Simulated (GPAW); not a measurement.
## Dielectric function and optical constants of MnSb

Aim: the dielectric function of MnSb, and the optical constants that follow from it. The cell comes from an older database entry, whose edges can differ from later determinations, mostly by under a per cent.

Calculated with GPAW 26.7.0; DFT, PBE, plane-wave PAW (GPAW data sets), scalar-relativistic, RPA, optical limit.

The database entry behind the starting cell differs from later determinations by our own check (a about 0.5 % long), so it need not match the best structure at ambient conditions.

## (1) The starting structure

Symmetry: P6_3/mmc, No. 194, hexagonal system. Conventional cell: a = 4.150 Å, b = 4.150 Å, c = 5.780 Å, α = 90.00°, β = 90.00°, γ = 120.00°. Sb has 6 Mn at 2.80 Å nearest. Nearest to Mn lie 6 Sb at 2.80 Å and 2 Mn at 2.89 Å. Farther neighbours are not listed.

Coordinates:

```xyz
4
Lattice="4.1500 0.0000 0.0000 -2.0750 3.5940 0.0000 0.0000 0.0000 5.7800" Properties=species:S:1:pos:R:3 pbc="T T T"
Sb    2.0750    1.1980    4.3350
Sb    0.0000    2.3960    1.4450
Mn    0.0000    0.0000    2.8900
Mn    0.0000    0.0000    0.0000
```

## (2) Bands for the response

The response needs many more empty bands than the density does.

This step: DFT, PBE, plane-wave PAW (GPAW data sets), scalar-relativistic, bands at fixed density (GPAW 26.7.0).

Input file nscf.py:

```python
from ase.dft.bandgap import bandgap
from gpaw import GPAW, FermiDirac

calc = GPAW('gs.gpw').fixed_density(kpts={'size': (10, 10, 6), 'gamma': True}, nbands=60, convergence={'bands': 54},
                                    occupations=FermiDirac(0.05), txt='nscf.txt')
print('gap (eV)', bandgap(calc, output=None)[0])
print('direct gap (eV)', bandgap(calc, direct=True, output=None)[0])
calc.write('full.gpw', mode='all')
```

Run with:

```
> OMP_NUM_THREADS=1 python nscf.py
```

Numbers of over 12 decimals in the logs are rounded to 6 here.

Log:

```text
Diagonalizing LCAO Hamiltonian
Converting LCAO to pw mode
convergence criteria:
- Maximum integral of absolute [eigenst]ate change: 4e-08 eV^2 / valence electron
maximum number of iterations: 150

SCF iterations
|iter     |      energy | eigst |  dens |  magmom |
|iter:   1||             | +2.45 |       |  +6.6774|
|iter:   2||             | +1.48 |       |  +6.6774|
|iter:   3||             | +0.46 |       |  +6.6774|
|iter:   4||             | -0.62 |       |  +6.6774|
|iter:   5||             | -1.34 |       |  +6.6774|
|iter:   6||             | -2.14 |       |  +6.6774|
|iter:   7||             | -2.72 |       |  +6.6774|
|iter:   8||             | -3.39 |       |  +6.6774|
|iter:   9||             | -3.98 |       |  +6.6774|
|iter:  10||             | -4.68 |       |  +6.6774|
|iter:  11||             | -5.29 |       |  +6.6774|
|iter:  12||             | -5.99 |       |  +6.6774|
|iter:  13||             | -6.61 |       |  +6.6774|
|iter:  14||             | -7.21 |       |  +6.6774|
|iter:  15||             | -7.80c|       |  +6.6774|
SCF steps: 15
  __  _  _
 | _ |_)|_||  |
 |__||  | ||/\| - 26.7.0

Versions:
  Python: 3.12.14
  ASE:    3.29.0
  Numpy:  2.5.5
  Scipy:  1.18.1
  Libxc:  7.0.0

Input parameters:
  mode=PW(ecut=450.000000),
  convergence={'bands': 54},
  gpts=array([21, 21, 30]),
  kpts=MonkhorstPack(size=(10, 10, 6), gamma=True),
  maxiter=150,
  nbands=60,
  occupations=Occupations(name='fermi-dirac', width=0.05, fixmagmom=False),
  parallel={},
  xc=XC(name='PBE')

--- standard output ---
gap (eV) 0.0
direct gap (eV) 0.0
```

Elapsed: 19 min, on 1 thread of Arm Neoverse V1, shared host; peak memory 0.89 GiB.

## (3) Dielectric function, RPA

Local fields let the induced charge screen the field inside the cell, which as a rule lowers ε, most along directions where the density is uneven.

This step: DFT, PBE, plane-wave PAW (GPAW data sets), scalar-relativistic, RPA, optical limit (GPAW 26.7.0).

Input file df.py:

```python
from gpaw.response.df import DielectricFunction

df = DielectricFunction('full.gpw', frequencies={'type': 'nonlinear', 'domega0': 0.03, 'omega2': 8},
                        ecut=50,
                        eta=0.2,
                        nbands=54,
                        rate=0.2,
                        txt='df.txt')
for direction in ['x', 'z']:
    df.get_dielectric_function(xc='RPA', direction=direction, filename=f'df_{direction}.csv')
```

Run with:

```
> OMP_NUM_THREADS=1 python df.py
```

Log:

```text
Using integrator: PointIntegrator
NonLinearFrequencyDescriptor(from 0.000 to 101.651 eV, 542 points)
Nonperiodic BCs:  [False False False]
Using integrator: PointIntegrator
NonLinearFrequencyDescriptor(from 0.000 to 101.651 eV, 542 points)
Nonperiodic BCs:  [False False False]
Using integrator: PointIntegrator

Calculating chi0 body with:
    Ground state adapter containing:
    Number of spins: 2
    Number of kpoints: 600
    Number of irreducible kpoints: 172
    Number of completely occupied states: 24
    Number of partially occupied states: 36

    Linear response parametrization:
    q_c: [0.0, 0.0, 0.0]
    Number of frequency points: 542
    Planewave cutoff: 50.0
    Number of bands: 54
    Number of planewaves: 61
    Broadening (eta): 0.2

Integrating chi0 body.

Symmetries of q_c:
    Direct symmetries (Uq -> q): 4
    Indirect symmetries (TUq -> q): 0
In total 4 allowed symmetries.

172 groups of equivalent kpoints. 71.333333% reduction.

Integral kind: spectral function

Calculating chi0 optical extensions with:
    Ground state adapter containing:
    Number of spins: 2
    Number of kpoints: 600
    Number of irreducible kpoints: 172
    Number of completely occupied states: 24
    Number of partially occupied states: 36

    Linear response parametrization:
    Number of frequency points: 542
    Planewave cutoff: 50.0
    Number of bands: 54
    Number of planewaves: 61
    Broadening (eta): 0.2
Integrating chi0 head and wings.

Symmetries of q_c:
    Direct symmetries (Uq -> q): 4
    Indirect symmetries (TUq -> q): 0
In total 4 allowed symmetries.

172 groups of equivalent kpoints. 71.333333% reduction.

Integral kind: spectral function wings

Calculating drude chi0 with:
    Number of frequency points:542
    Plasma frequency decay rate: 0.2 eV

    Ground state adapter containing:
    Number of spins: 2
    Number of kpoints: 600
    Number of irreducible kpoints: 172
    Number of completely occupied states: 24
    Number of partially occupied states: 36

Symmetries of q_c:
    Direct symmetries (Uq -> q): 4
    Indirect symmetries (TUq -> q): 0
In total 4 allowed symmetries.

172 groups of equivalent kpoints. 71.333333% reduction.

Integral kind: intraband
Plasma frequency:
[[4.31+0.j 0.  +0.j 0.  +0.j]
 [0.  +0.j 4.31+0.j 0.  +0.j]
 [0.  +0.j 0.  +0.j 3.77+0.j]]
```

Wall time 4.7 min (1 thread); peak memory 0.4 GiB.

Sum at mesh points, not converged in k. Table of Im ε by photon energy; read off at these points:

| photon energy (eV) | E ∥ x | E ∥ z |
| --- | --- | --- |
| 1.0 | 33.8 | 24.5 |
| 1.5 | 19.2 | 17.7 |
| 2.0 | 15.0 | 13.8 |
| 2.5 | 13.4 | 10.7 |
| 3.0 | 13.1 | 10.6 |
| 3.5 | 12.0 | 11.4 |
| 4.0 | 10.2 | 11.1 |
| 4.5 | 9.30 | 11.7 |
| 5.0 | 7.05 | 7.93 |
| 5.5 | 5.30 | 5.32 |
| 6.0 | 4.28 | 4.60 |
| 6.5 | 4.15 | 4.32 |
| 7.0 | 4.51 | 4.20 |
| 7.5 | 3.90 | 3.01 |
| 8.0 | 3.51 | 2.56 |
| 8.5 | 2.60 | 2.57 |
| 9.0 | 2.10 | 2.20 |
| 9.5 | 1.95 | 1.86 |
| 10.0 | 1.61 | 1.62 |
| 10.5 | 1.38 | 1.42 |
| 11.0 | 1.17 | 1.32 |
| 11.5 | 1.00 | 1.15 |
| 12.0 | 0.919 | 1.07 |
| 12.5 | 0.897 | 0.907 |
| 13.0 | 0.811 | 0.812 |
| 13.5 | 0.699 | 0.780 |
| 14.0 | 0.583 | 0.779 |
| 14.5 | 0.568 | 0.707 |

Values under 1 per cm are given as 1; sum at mesh points, not converged in k. Absorption coefficient against photon energy:

| photon energy (eV) | E ∥ x (1/cm) | E ∥ z (1/cm) |
| --- | --- | --- |
| 1.010 | 4.5e5 | 3.7e5 |
| 1.486 | 4.9e5 | 4.3e5 |
| 1.985 | 5.4e5 | 5.0e5 |
| 2.508 | 6.3e5 | 5.2e5 |
| 3.018 | 7.5e5 | 6.2e5 |
| 3.510 | 9.0e5 | 7.8e5 |
| 3.980 | 9.7e5 | 8.8e5 |
| 4.516 | 1.2e6 | 1.2e6 |
| 4.981 | 1.2e6 | 1.3e6 |
| 5.515 | 1.2e6 | 1.2e6 |
| 6.021 | 1.1e6 | 1.2e6 |
| 6.494 | 1.1e6 | 1.2e6 |
| 6.985 | 1.2e6 | 1.4e6 |
| 7.496 | 1.4e6 | 1.3e6 |
| 8.026 | 1.5e6 | 1.2e6 |
| 8.516 | 1.4e6 | 1.3e6 |
| 9.023 | 1.4e6 | 1.3e6 |
| 9.483 | 1.4e6 | 1.3e6 |
| 10.026 | 1.4e6 | 1.3e6 |
| 10.519 | 1.3e6 | 1.2e6 |
| 11.029 | 1.3e6 | 1.3e6 |
| 11.479 | 1.3e6 | 1.2e6 |
| 12.023 | 1.2e6 | 1.2e6 |
| 12.504 | 1.2e6 | 1.1e6 |
| 13.000 | 1.2e6 | 1.1e6 |
| 13.512 | 1.1e6 | 1.1e6 |
| 14.040 | 1.1e6 | 1.1e6 |
| 14.493 | 1.0e6 | 1.1e6 |

Sum at mesh points, not converged in k. Reflectivity at normal incidence against photon energy; read off at these points:

| photon energy (eV) | E ∥ x (%) | E ∥ z (%) |
| --- | --- | --- |
| 0.750 | 69.0 | 67.6 |
| 1.000 | 64.5 | 58.2 |
| 1.250 | 60.3 | 53.1 |
| 1.500 | 54.4 | 49.9 |
| 1.750 | 51.7 | 48.5 |
| 2.000 | 48.2 | 45.4 |
| 2.250 | 46.8 | 43.9 |
| 2.500 | 45.4 | 39.4 |
| 2.750 | 45.0 | 40.6 |
| 3.000 | 45.2 | 39.1 |
| 3.250 | 46.4 | 39.7 |
| 3.500 | 46.8 | 41.3 |
| 3.636 | 47.1 | 41.7 |
| 3.750 | 46.8 | 41.2 |
| 4.000 | 45.4 | 41.6 |
| 4.250 | 47.2 | 45.0 |
| 4.500 | 49.0 | 49.0 |
| 4.750 | 49.9 | 51.4 |
| 5.000 | 48.5 | 53.8 |
| 5.250 | 49.7 | 52.1 |
| 5.500 | 48.6 | 48.8 |
| 5.750 | 46.1 | 46.4 |
| 6.000 | 44.2 | 43.0 |
| 6.250 | 40.0 | 42.8 |
| 6.500 | 37.9 | 41.3 |
| 6.750 | 37.0 | 40.9 |
| 7.000 | 37.5 | 45.6 |
| 7.153 | 40.2 | 47.3 |
| 7.250 | 41.5 | 46.9 |
| 7.500 | 42.1 | 44.6 |
| 7.750 | 42.1 | 43.8 |
| 8.000 | 45.9 | 41.7 |
| 8.208 | 47.5 | 39.0 |
| 8.250 | 47.5 | 38.6 |
| 8.500 | 46.8 | 38.9 |
| 8.750 | 46.7 | 40.3 |
| 9.000 | 46.6 | 40.2 |
| 9.250 | 44.2 | 40.9 |
| 9.500 | 43.4 | 41.1 |
| 9.750 | 44.7 | 39.9 |
| 9.957 | 46.7 | 41.0 |
| 10.000 | 46.6 | 40.8 |
| 10.250 | 45.6 | 39.8 |
| 10.500 | 44.8 | 38.3 |
| 10.750 | 44.9 | 37.5 |
| 11.000 | 44.2 | 37.8 |
| 11.250 | 44.0 | 38.3 |
| 11.500 | 43.4 | 36.3 |
| 11.750 | 41.8 | 35.8 |
| 12.000 | 39.7 | 35.8 |
| 12.250 | 38.0 | 36.7 |
| 12.500 | 36.1 | 34.7 |
| 12.750 | 36.6 | 33.6 |
| 13.000 | 38.5 | 34.6 |
| 13.169 | 39.0 | 33.2 |
| 13.250 | 38.8 | 32.0 |
| 13.500 | 37.3 | 29.1 |
| 13.750 | 38.3 | 28.1 |
| 14.000 | 37.4 | 28.0 |
| 14.250 | 34.7 | 28.6 |
| 14.500 | 32.7 | 29.2 |
| 14.750 | 33.2 | 29.8 |

Sum at mesh points, not converged in k. The Im ε, E ∥ x by photon energy; read off at these points:

| photon energy (eV) | without local fields | with local fields |
| --- | --- | --- |
| 1.0 | 33.9 | 33.8 |
| 1.5 | 19.4 | 19.2 |
| 2.0 | 15.3 | 15.0 |
| 2.5 | 13.7 | 13.4 |
| 3.0 | 13.4 | 13.1 |
| 3.5 | 12.2 | 12.0 |
| 4.0 | 10.2 | 10.2 |
| 4.5 | 9.34 | 9.30 |
| 5.0 | 7.15 | 7.05 |
| 5.5 | 5.49 | 5.30 |
| 6.0 | 4.55 | 4.28 |
| 6.5 | 4.51 | 4.15 |
| 7.0 | 5.02 | 4.51 |
| 7.5 | 4.28 | 3.90 |
| 8.0 | 3.72 | 3.51 |
| 8.5 | 2.77 | 2.60 |
| 9.0 | 2.26 | 2.10 |
| 9.5 | 2.12 | 1.95 |
| 10.0 | 1.64 | 1.61 |
| 10.5 | 1.42 | 1.38 |
| 11.0 | 1.21 | 1.17 |
| 11.5 | 1.01 | 1.00 |
| 12.0 | 0.912 | 0.919 |
| 12.5 | 0.841 | 0.897 |
| 13.0 | 0.694 | 0.811 |
| 13.5 | 0.589 | 0.699 |
| 14.0 | 0.529 | 0.583 |
| 14.5 | 0.529 | 0.568 |

Sum at mesh points, not converged in k. The loss function −Im 1/ε at q → 0 by energy loss; read off at these points:

| energy loss (eV) | E ∥ x | E ∥ z |
| --- | --- | --- |
| 1.0 | 0.0289 | 0.0406 |
| 1.5 | 0.0519 | 0.0560 |
| 2.0 | 0.0664 | 0.0714 |
| 2.5 | 0.0738 | 0.0879 |
| 3.0 | 0.0757 | 0.0886 |
| 3.5 | 0.0826 | 0.0853 |
| 4.0 | 0.0967 | 0.0883 |
| 4.5 | 0.0975 | 0.0828 |
| 5.0 | 0.118 | 0.0956 |
| 5.5 | 0.141 | 0.140 |
| 6.0 | 0.181 | 0.179 |
| 6.5 | 0.215 | 0.194 |
| 7.0 | 0.204 | 0.177 |
| 7.5 | 0.204 | 0.226 |
| 8.0 | 0.197 | 0.275 |
| 8.5 | 0.232 | 0.296 |
| 9.0 | 0.269 | 0.320 |
| 9.5 | 0.316 | 0.352 |
| 10.0 | 0.326 | 0.395 |
| 10.5 | 0.390 | 0.474 |
| 11.0 | 0.454 | 0.511 |
| 11.5 | 0.534 | 0.606 |
| 12.0 | 0.663 | 0.658 |
| 12.5 | 0.767 | 0.794 |
| 13.0 | 0.781 | 0.889 |
| 13.5 | 0.949 | 1.09 |
| 14.0 | 1.15 | 1.12 |
| 14.5 | 1.39 | 1.20 |

At chosen wavelengths:

| wavelength (nm) | n x | k x | R (%) x | 1/α x | n z | k z | R (%) z | 1/α z |
| --- | --- | --- | --- | --- | --- | --- | --- | --- |
| 1550 | 4.40 | 5.126 | 68.3 | 24 nm | 3.74 | 4.624 | 65.9 | 27 nm |
| 1064 | 3.37 | 4.068 | 62.2 | 21 nm | 3.29 | 3.270 | 54.8 | 26 nm |
| 800 | 2.98 | 3.126 | 53.5 | 20 nm | 3.11 | 2.788 | 49.6 | 23 nm |
| 450 | 2.68 | 2.439 | 45.0 | 15 nm | 2.70 | 2.123 | 40.6 | 17 nm |
| 405 | 2.66 | 2.493 | 45.7 | 13 nm | 2.63 | 2.026 | 39.1 | 16 nm |
| 308 | 2.11 | 2.406 | 45.4 | 10 nm | 2.53 | 2.226 | 41.9 | 11 nm |
| 193 | 1.20 | 1.717 | 38.3 | 8.9 nm | 1.19 | 1.833 | 41.7 | 8.4 nm |

In reflection the computed colour is light grey: x = 0.322, y = 0.335, luminous reflectivity 45 %.

## (4) Summary of results

In words: At this level (PBE, RPA) MnSb is a metal. The mesh is too coarse to trust the carriers' weight, the reflectivity or the colour to better than tens of per cent. In reflection the computed colour is light grey: x = 0.322, y = 0.335, luminous reflectivity 45 %. The carriers' damping of 0.2 eV is typed, not computed; it shapes the response at the lowest energies. Spin-orbit coupling is left out although heavy atoms are present. The magnetic state comes from one start and need not be the lowest. In this version of GPAW the matrix elements of the optical limit are incomplete, which can lower ε − 1 by up to a tenth where first-row anions or d states rule, and shift it by more in d metals. GPAW's carrier term has the form −ωp²/(ω + i·rate)², which damps like twice the rate and fails at low energy, so the curves leave the lowest energies out. The sum runs over mesh points 0.18 Å⁻¹ apart with no interpolation, so peaks are partly noise of the mesh, and the Drude plasma energy, a sum over the Fermi surface, isn't converged.

[Machine, clock and banner lines and Python warnings are left out of the logs.]

[Logs are printed without paths, hosts, clocks, repeated set-up lines and the standing remarks that a program may print on its own settings, such as how far it seeks lower states.]

[Hosts, paths, dates, database ids (printed as entryN), source tags and the programs' standing remarks are cut or masked in the printed files.]
